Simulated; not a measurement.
# O_i (4-fold void) in Ga2O3 (R-3c), charge −1, part 2 of 2

Aim: the structure, spin and electronic states of O_i (4-fold void) in Ga2O3 (R-3c) with charge −1. The model is a cell of 80 host atoms with 1 O put in.

Plane-wave PAW DFT, PBEsol; relaxation and single points of a defect supercell at fixed charge in a uniform background.

So far: The starting structure; Relaxation, PBEsol.

### 2. Relaxation, PBEsol (continued)

Level of this step: plane-wave PAW DFT, PBEsol; relaxation of all atoms of a defect supercell at fixed charge in a uniform background; PAW set soft_1.

Relaxation path (22 of 24):

```
step  energy less that of the first step (eV)  largest force component (eV/Å)
   1                                   0.0000                          4.3839
   2                                  -3.3025                          2.4137
   3                                  -4.6592                          0.7406
   4                                  -4.6361                          2.7137
   5                                  -4.8891                          0.2375
   6                                  -4.9225                          0.2487
   8                                  -4.9647                          0.1575
   9                                  -4.8909                          0.6761
  10                                  -4.9780                          0.0686
  11                                  -4.9745                          0.3314
  12                                  -4.9894                          0.1207
  13                                  -4.9980                          0.1935
  14                                  -5.0163                          0.2197
  15                                  -5.0488                          0.3022
  16                                  -5.0636                          0.8419
  17                                  -5.0706                          0.9038
  19                                  -5.3123                          0.5331
  20                                  -5.3276                          1.0072
  21                                  -5.5102                          0.3322
  22                                  -5.5360                          0.1259
  23                                  -5.5396                          0.0288
  24                                  -5.5398                          0.0151
```

Relaxation steps 4, 9, 11 were tried and not accepted.

The atoms that moved most (Å, from the sites as typed, ahead of the random displacement, the mean shift of all atoms taken out):

```
atom      dx      dy      dz  length
 O26  -0.241   0.532   0.808   0.996
 O81   0.475   0.488   0.467   0.826
 O69  -0.154   0.030  -0.198   0.253
  O8   0.104  -0.111  -0.200   0.251
 O28  -0.154  -0.056   0.166   0.233
 O29   0.104   0.085   0.167   0.214
Ga13   0.013  -0.026  -0.104   0.108
 Ga2   0.002  -0.068  -0.078   0.103
```

The largest force component ends at 0.0151 eV/Å, within the tolerance of 0.02 eV/Å. The energy fell by 5.54 eV, counted from the randomly displaced start.

Neighbours of O81 at the end:

```
atom  distance (Å)
 Ga2         1.939
Ga33         1.960
 O26         1.976
Ga24         2.078
  O8         2.247
 O69         2.413
Ga41         2.462
 O10         2.565
```

### 3. Single point on the relaxed structure

Defect states can disperse in a cell of this size, so the energy is taken again at a 2×2×2 shifted mesh, on the relaxed structure. This run also reports how far each state near the gap is spread, and the spin density at the nuclei.

The sampling is now a 2×2×2 shifted mesh.

Input file qm1_M1.point/input.yaml:

```yaml
crystal:
  checkpoint: "../qm1_M1.relax.run"
  host: checkpoint
total_charge: -1
basis:
  ecutwfc: 420
  xc_grid: 2
hamiltonian:
  xc: pbesol
  pseudopotentials: { kind: paw, paw: { folder: soft_1 }, xc_functional: pbe }
kpoints:
  mp_grid: { grid: [2, 2, 2], shift: [0.5, 0.5, 0.5] }
magnetization:
  spin_polarized: true
  initial_magnetization: 1
  spin_locking: { lock_magnetization: hard }
scf:
  occupations: { method: fermi_dirac, width: 0.01 }
  max_iter: 60
output:
  forces: true
  eigenvalues: true
  charged_corrections:
    epsilon: [4.48, 4.48, 4.34]
    static_epsilon: [13.08, 13.08, 18.82]
    defect_position: [0.043095, 0.488884, 0.447135]
  eigenstates: { localisation: true }
  populations: true
  efg: {}
checkpoint:
  read: "../qm1_M1.relax.run"
  write: "../qm1_M1.point.run"
  compress: false
  write_wavefunctions: false
  write_every: 100000
```

On the command line:

```console
$ dft run input.yaml --threads 4 --pin off --max-ram 15073MiB --backend cpu --events-out ev --progress --plain --runs-dir out
```

Numbers of over 12 decimals in the logs are rounded to 6 here.

The log of the run:

```text
[...]
crystal.checkpoint: the structure is that of <dir>, a `relax` run, at its step 24: its result, under pbesol at a charge of -1 e; 81 atoms read, 0 with a starting moment; crystal.structure_sha256 for this input is
[...]
Crystal: 81 atoms, lattice volume = 776.784 Å³
Basis set: ecut = 420 eV, 15215 PW (Γ), exchange–correlation on 144×144×144 points (8 copies of the dense FFT grid, shifted against one another)
Bands: 437, of which v1, the nominal top of the filled ones, is band 356 counted from 1 (355 counted from 0)
Symmetry: 1 space group operations
[...]
k-points: 4 of 8 (time reversal used)
[...]
Stability of the state it starts from, as read at its close in the collinear treatment: not read negative (Ritz values of 1 − χ₀K, real part plus size of imaginary part, from 1.0 to 1.2, by its mixing steps under no symmetry); [...]
Starting moments: Σ|m| = 1 μB on 81 of 81 sites; this step starts from the density that it was given
[...]
iter 1 solved again at ethr=7.27e-7 eV; its pass at ethr=3.10e-3 eV (dr2=5.17e-3 eV) is discarded
[...]
SCF iter   7: F=-147277.970690 eV  HF=-147277.970690 eV  |F-HF|=1.33e-8  |Δ(HF+E_count)|=   1.41e-8  Δρ=1.27e-6 (↑1.22e-6 ↓1.27e-6)  dr2=4.65e-8  dr2_m=2.38e-10  M=1.000 μB ∫|m|=1.147 μB  ethr=1.41e-11  ⟨swp⟩=6.1  Hψ=11177  notcnv=0
SCF 1 converged in 7 iterations: F = -147277.970690 eV  dr2 = 4.65e-8
[...]
SCF converged after 7 iterations
[...]
Magnetization: 1.0000 μB (356.0000 up, 355.0000 down)
Absolute magnetization: 1.1467 μB (∫|ρ↑−ρ↓|, with the PAW one-centre terms)
[...]
Per-site moments (μB) at R_I (Å): [(-0.00149653, 0.783587), (-0.00149786, 0.783570), (-4.83962210640778e-5, 0.795248), [... 78 left out ...]
Free energy (F): -147277.970690 eV
[...]
Internal energy: -147277.970690 eV  (E = F + TS)
E sigma→0 (E₀):  -147277.970690 eV
Fermi energy:    11.048941 (↑ 11.350513, ↓ 10.677398) eV
[...]
--- Forces (eV/Å), atoms counted from 1 ---
  atom   1  Ga    -0.02075065     0.00387440    -0.01176623
  atom   2  Ga    -0.01841129    -0.00298896     0.01229006
  [... 5 atoms left out ...]
  atom   8  O      0.02744807    -0.03494751     0.01240171
  [... 8 atoms left out ...]
  atom  17  O     -0.02487770    -0.02754851    -0.00391156
  [... 6 atoms left out ...]
  atom  24  Ga     0.01937299    -0.03147720     0.00546279
  [... 8 atoms left out ...]
  atom  33  Ga     0.01803593     0.03046917    -0.00352492
  [... 7 atoms left out ...]
  atom  41  Ga     0.00477929     0.00457568    -0.00367777
  [... 18 atoms left out ...]
  atom  60  O     -0.03549337    -0.00576428    -0.00483983
  [... 8 atoms left out ...]
  atom  69  O      0.00198381     0.02757342     0.01137443
  [... 5 atoms left out ...]
  atom  75  O     -0.01920283     0.02494550    -0.00545777
  [... 5 atoms left out ...]
  atom  81  O      0.00002244     0.00773119     0.01165818
  max |Σ_I F_I| component: 1.10e-5 eV/Å
--- PAW observables at the nuclei: V_zz in 10²¹ V/m², potentials from the cell's mean, atoms counted from 1 ---
  [... 2 lines on atoms farther from the defect left out ...]
  atom   2  Ga V_zz =    -6.516446   η = 0.8906   by run symmetry: allowed
            electrostatic potential = -4134.774674 V   contact ρ = 191121.866923 e/Å³   contact ρ_s (e/Å³): all electrons -0.318819, valence -0.314249
  [... 10 lines on atoms farther from the defect left out ...]
  atom   8  O  V_zz =    -4.050055   η = 0.4723   by run symmetry: allowed
[...]
atom  17  O  V_zz =    -5.046424   η = 0.7300   by run symmetry: allowed
[...]
atom  24  Ga V_zz =    +1.023371   η = 0.9747   by run symmetry: allowed
[...]
atom  33  Ga V_zz =    +1.027044   η = 0.9707   by run symmetry: allowed
[...]
atom  41  Ga V_zz =    +5.245398   η = 0.5507   by run symmetry: allowed
[...]
atom  60  O  V_zz =    -5.007923   η = 0.6097   by run symmetry: allowed
[...]
atom  69  O  V_zz =    -7.830761   η = 0.5369   by run symmetry: allowed
[...]
atom  75  O  V_zz =    -5.287704   η = 0.6274   by run symmetry: allowed
[...]
atom  81  O  V_zz =    +7.824644   η = 0.8836   by run symmetry: allowed
[...]
F Makov-Payne    = n/a  (the rows are of the electrons' constant alone; dft place-levels tells what screens the charge)
[...]
--- Band table (eV; the first three rows and the last of 8) ---
[...]
[... further k-points left out ...]
--- Löwdin populations: 81 sites ---
  site symbol       q [e]    m [muB]
     0     Ga     11.9968    -0.0081
     1     Ga     11.9968    -0.0081
  [... 5 atoms left out ...]
     7      O      6.6287     0.0483
  [... 8 atoms left out ...]
    16      O      6.6503    -0.0008
  [... 6 atoms left out ...]
    23     Ga     11.9886    -0.0144
  [... 8 atoms left out ...]
    32     Ga     11.9886    -0.0144
  [... 7 atoms left out ...]
    40     Ga     11.9873    -0.0003
  [... 18 atoms left out ...]
    59      O      6.6478     0.0009
  [... 8 atoms left out ...]
    68      O      6.6505     0.0106
  [... 5 atoms left out ...]
    74      O      6.6458    -0.0017
  [... 5 atoms left out ...]
    80      O      6.5180     0.4591
  spilling = 0.002526 (of n_electrons = 711.000000)
```

It took 4.3 min on 4 threads of Arm Neoverse V2, shared host; peak memory 6.4 GiB; 16 min of CPU time.

Under PBEsol at a 2×2×2 shifted mesh the largest force component on this structure is 0.04 eV/Å.

From eigenstates.tsv, first k-point; energies on the run's zero. The participation number counts the atoms that a state is spread over, of 81; bands count from 0.

```
spin  band  energy (eV)  occupation  participation  largest share on  share
down   349        8.904        1.00           36.1               O70   0.06
down   350        8.964        1.00           40.5               O26   0.05
down   351        8.989        1.00           32.0               O81   0.07
down   352        9.055        1.00           30.5               O29   0.08
down   353        9.622        1.00            6.7               O81   0.23
down   354        9.663        1.00            7.6               O26   0.21
down   355       11.657        0.00            3.5               O26   0.37
down   356       12.285        0.00           79.1               O26   0.02
down   357       14.110        0.00           80.2               Ga1   0.01
down   358       15.114        0.00           59.3              Ga24   0.05
down   359       15.174        0.00           58.6               Ga3   0.04
  up   350        8.913        1.00           43.0               O16   0.04
  up   351        8.931        1.00           40.0               O17   0.06
  up   352        8.998        1.00           38.6               O29   0.05
  up   353        9.432        1.00            7.4               O81   0.20
  up   354        9.493        1.00            8.4               O28   0.17
  up   355       10.424        1.00            3.7               O26   0.36
  up   356       12.258        0.00           80.1               Ga3   0.01
  up   357       14.088        0.00           80.2               Ga1   0.02
  up   358       15.082        0.00           52.5              Ga24   0.06
  up   359       15.166        0.00           59.4               Ga3   0.04
  up   360       15.195        0.00           70.5              Ga62   0.03
```

Under PBEsol at the first k-point of a 2×2×2 shifted mesh, the highest filled state is spin up, spread over 4 of 81 atoms, and the lowest empty one, 1.23 eV above it, is spin down, spread over 4 of 81 atoms.

Valence electrons by atom (Löwdin), nearest atoms first, with the excess over far atoms of the same element, which can also hold differences between inequivalent host sites (the log counts sites from 0):

```
atom  distance from the centre (Å)  electrons  excess
 O81                          0.82      6.518  -0.132
Ga41                          1.78     11.987  -0.001
 O69                          2.04      6.651   0.000
  O8                          2.04      6.629  -0.021
Ga33                          2.12     11.989   0.000
 O60                          2.41      6.648  -0.002
 Ga2                          2.44     11.997   0.008
 O75                          2.44      6.646  -0.004
```

The largest moments in the atoms' spheres: O26 0.41, O81 0.41, O8 0.05, O29 0.05, O28 0.01, O69 0.01 μB.

Contact couplings A = (2/3) μ0 ge μB gN μN ρs / (2S h), for each element's most abundant magnetic isotope:

```
atom  isotope  distance from the centre (Å)  contact spin density (e/Å³)  A (MHz)
Ga24     69Ga                          2.50                       -0.558    -88.9
Ga33     69Ga                          2.12                       -0.558    -88.9
 Ga2     69Ga                          2.44                       -0.319    -50.8
 Ga1     69Ga                          3.72                       -0.318    -50.8
Ga13     69Ga                          3.82                        0.252     40.1
Ga64     69Ga                          4.91                        0.250     39.9
 O81      17O                          0.82                        0.382    -34.3
 O26      17O                          2.68                        0.381    -34.2
  O8      17O                          2.04                        0.258    -23.2
 O29      17O                          4.86                        0.257    -23.1
```

From the caveats of place-levels on the PBEsol run of this state at a 2×2×2 shifted mesh, each cut to its opening words:

- charge −1 (1 μB): the far atoms show a dipole or second moment of the defect's charge, for which the correction takes or leaves out 0.131 eV: further moments aren't read, and [...]
- charge −1 (1 μB): its displacements don't fall off away from the defect: farther atoms stand 0.031 Å off the host's places

### 4. Summary of results

| Quantity | Value |
| --- | --- |
| charge | −1 |
| total moment | 1.00 μB, locked in the input |
| energy gained in the first finished relaxation of this state as set up | 5.54 eV, from the start as set up |
| largest displacement from the places given at the start | 1.00 Å |
| neighbours of O81 | Ga 1.94, Ga 1.96, O 1.98, Ga 2.08, O 2.25, O 2.41, Ga 2.46 Å |
| highest filled state at the first k-point | spin up, spread over 4 of 81 atoms |
| lowest empty state at the first k-point | 1.23 eV above it, spin down, spread over 4 of 81 atoms |
| largest moment in an atom's sphere | 0.41 μB on O26; 1 other comes within a tenth of that |
| largest contact hyperfine coupling | -89 MHz (69Ga, Ga24) |

What this shows: At charge −1 the cell relaxes by 5.54 eV from its start (a figure that depends in part on that start) in its first finished relaxation; after the last one (PBEsol) atoms stand up to 1.00 Å from the places given at the start; at the first k-point the highest filled state is spread over 4 of 81 atoms and the lowest empty one lies 1.23 eV above it. place-levels (PBEsol) holds charge −1 at 1 μB, and puts (0/−1) at 2.64 eV (no change of the lowest state) and (−1/−2) at 1.89 eV (no change of the lowest state) above the valence top, with a gap of 2.70 eV. The energy fell by 5.540 eV from the randomly displaced start; against the sites as typed, O26 ends farthest off, by 1.00 Å, once the mean shift is taken out. O81 ends 0.82 Å from where it was put, so the defect's name tells the start alone. Against a neutral run at the same places, place-levels reads the difference in charge as narrow (1.41 Å where it is widest against the cell, wide from 1.43 Å); the carrier so read can be that of either run. Limits: PBEsol makes the gap too small and tends to spread out bound carriers.

[Logs are printed without paths, hosts, clocks, repeated set-up lines and the standing remarks that a program may print on its own settings, such as how far it seeks lower states.]

[Hosts, paths, dates, database ids (printed as entryN), source tags and the programs' standing remarks are cut or masked in the printed files.]

[A defect's name tells the site on which it was built; relaxed atoms can leave that site.]

[For some hosts the program warned that the k-mesh of the response run may be too coarse for force constants and the static dielectric constant; such warnings are not shown here.]
